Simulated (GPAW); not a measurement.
Records of electronic-structure calculations.

Dielectric function and optical constants of TiO2 (Anatase). Symmetry: I4_1/amd, No. 141, tetragonal system. Conventional cell: a = 3.784 Å, b = 3.784 Å, c = 9.515 Å, α = 90.00°, β = 90.00°, γ = 90.00°. Ti has 6 O at 1.93 to 1.98 Å nearest. Nearest to O lie 3 Ti at 1.93 to 1.98 Å. Farther neighbours and most contacts between anions are not listed. The calculation used DFT, LDA, plane-wave PAW (GPAW data sets), scalar-relativistic, RPA, optical limit (and 2 further levels or steps) in GPAW 26.7.0, with response mesh 11×11×11, line width 0.15 eV, local field cutoff 50 eV, cutoff 500 eV, RPA kernel in one of its runs. The electronic dielectric constant ε∞, mean over x, y and z (by symmetry where fewer were run) (RPA) is 6.12. The main peak of Im epsilon, first axis is 4.15 eV. It took 3 runs, 11 min in all on 1 thread of Arm Neoverse V2, shared host (the runs of this entry). At this level (LDA, RPA) TiO2 has a mean ε∞ = 6.12 and n = 2.54 at 1550 nm (E ∥ x), and Im ε peaks at 4.2 eV (E ∥ x). On the mesh the gap is 2.02 eV and the least direct gap 2.36 eV, so on this mesh the band edges lie at different points. In this version of GPAW the matrix elements of the optical limit are incomplete, which can lower ε − 1 by up to a tenth where first-row anions or d states rule, and shift it by more in d metals. Excitons and phonon-assisted transitions are missing; LDA gaps are as a rule too small, which pulls the onset down and ε∞ up. Distinct maxima of Im ε, read by a parabola through the highest points, lie at 4.15 eV (8.0), 4.86 eV (7.9), 6.93 eV (5.9) and 7.36 eV (6.0) for E ∥ x.

[Hosts, paths, dates, database ids (printed as entryN), source tags and the programs' standing remarks are cut or masked in the printed files.]
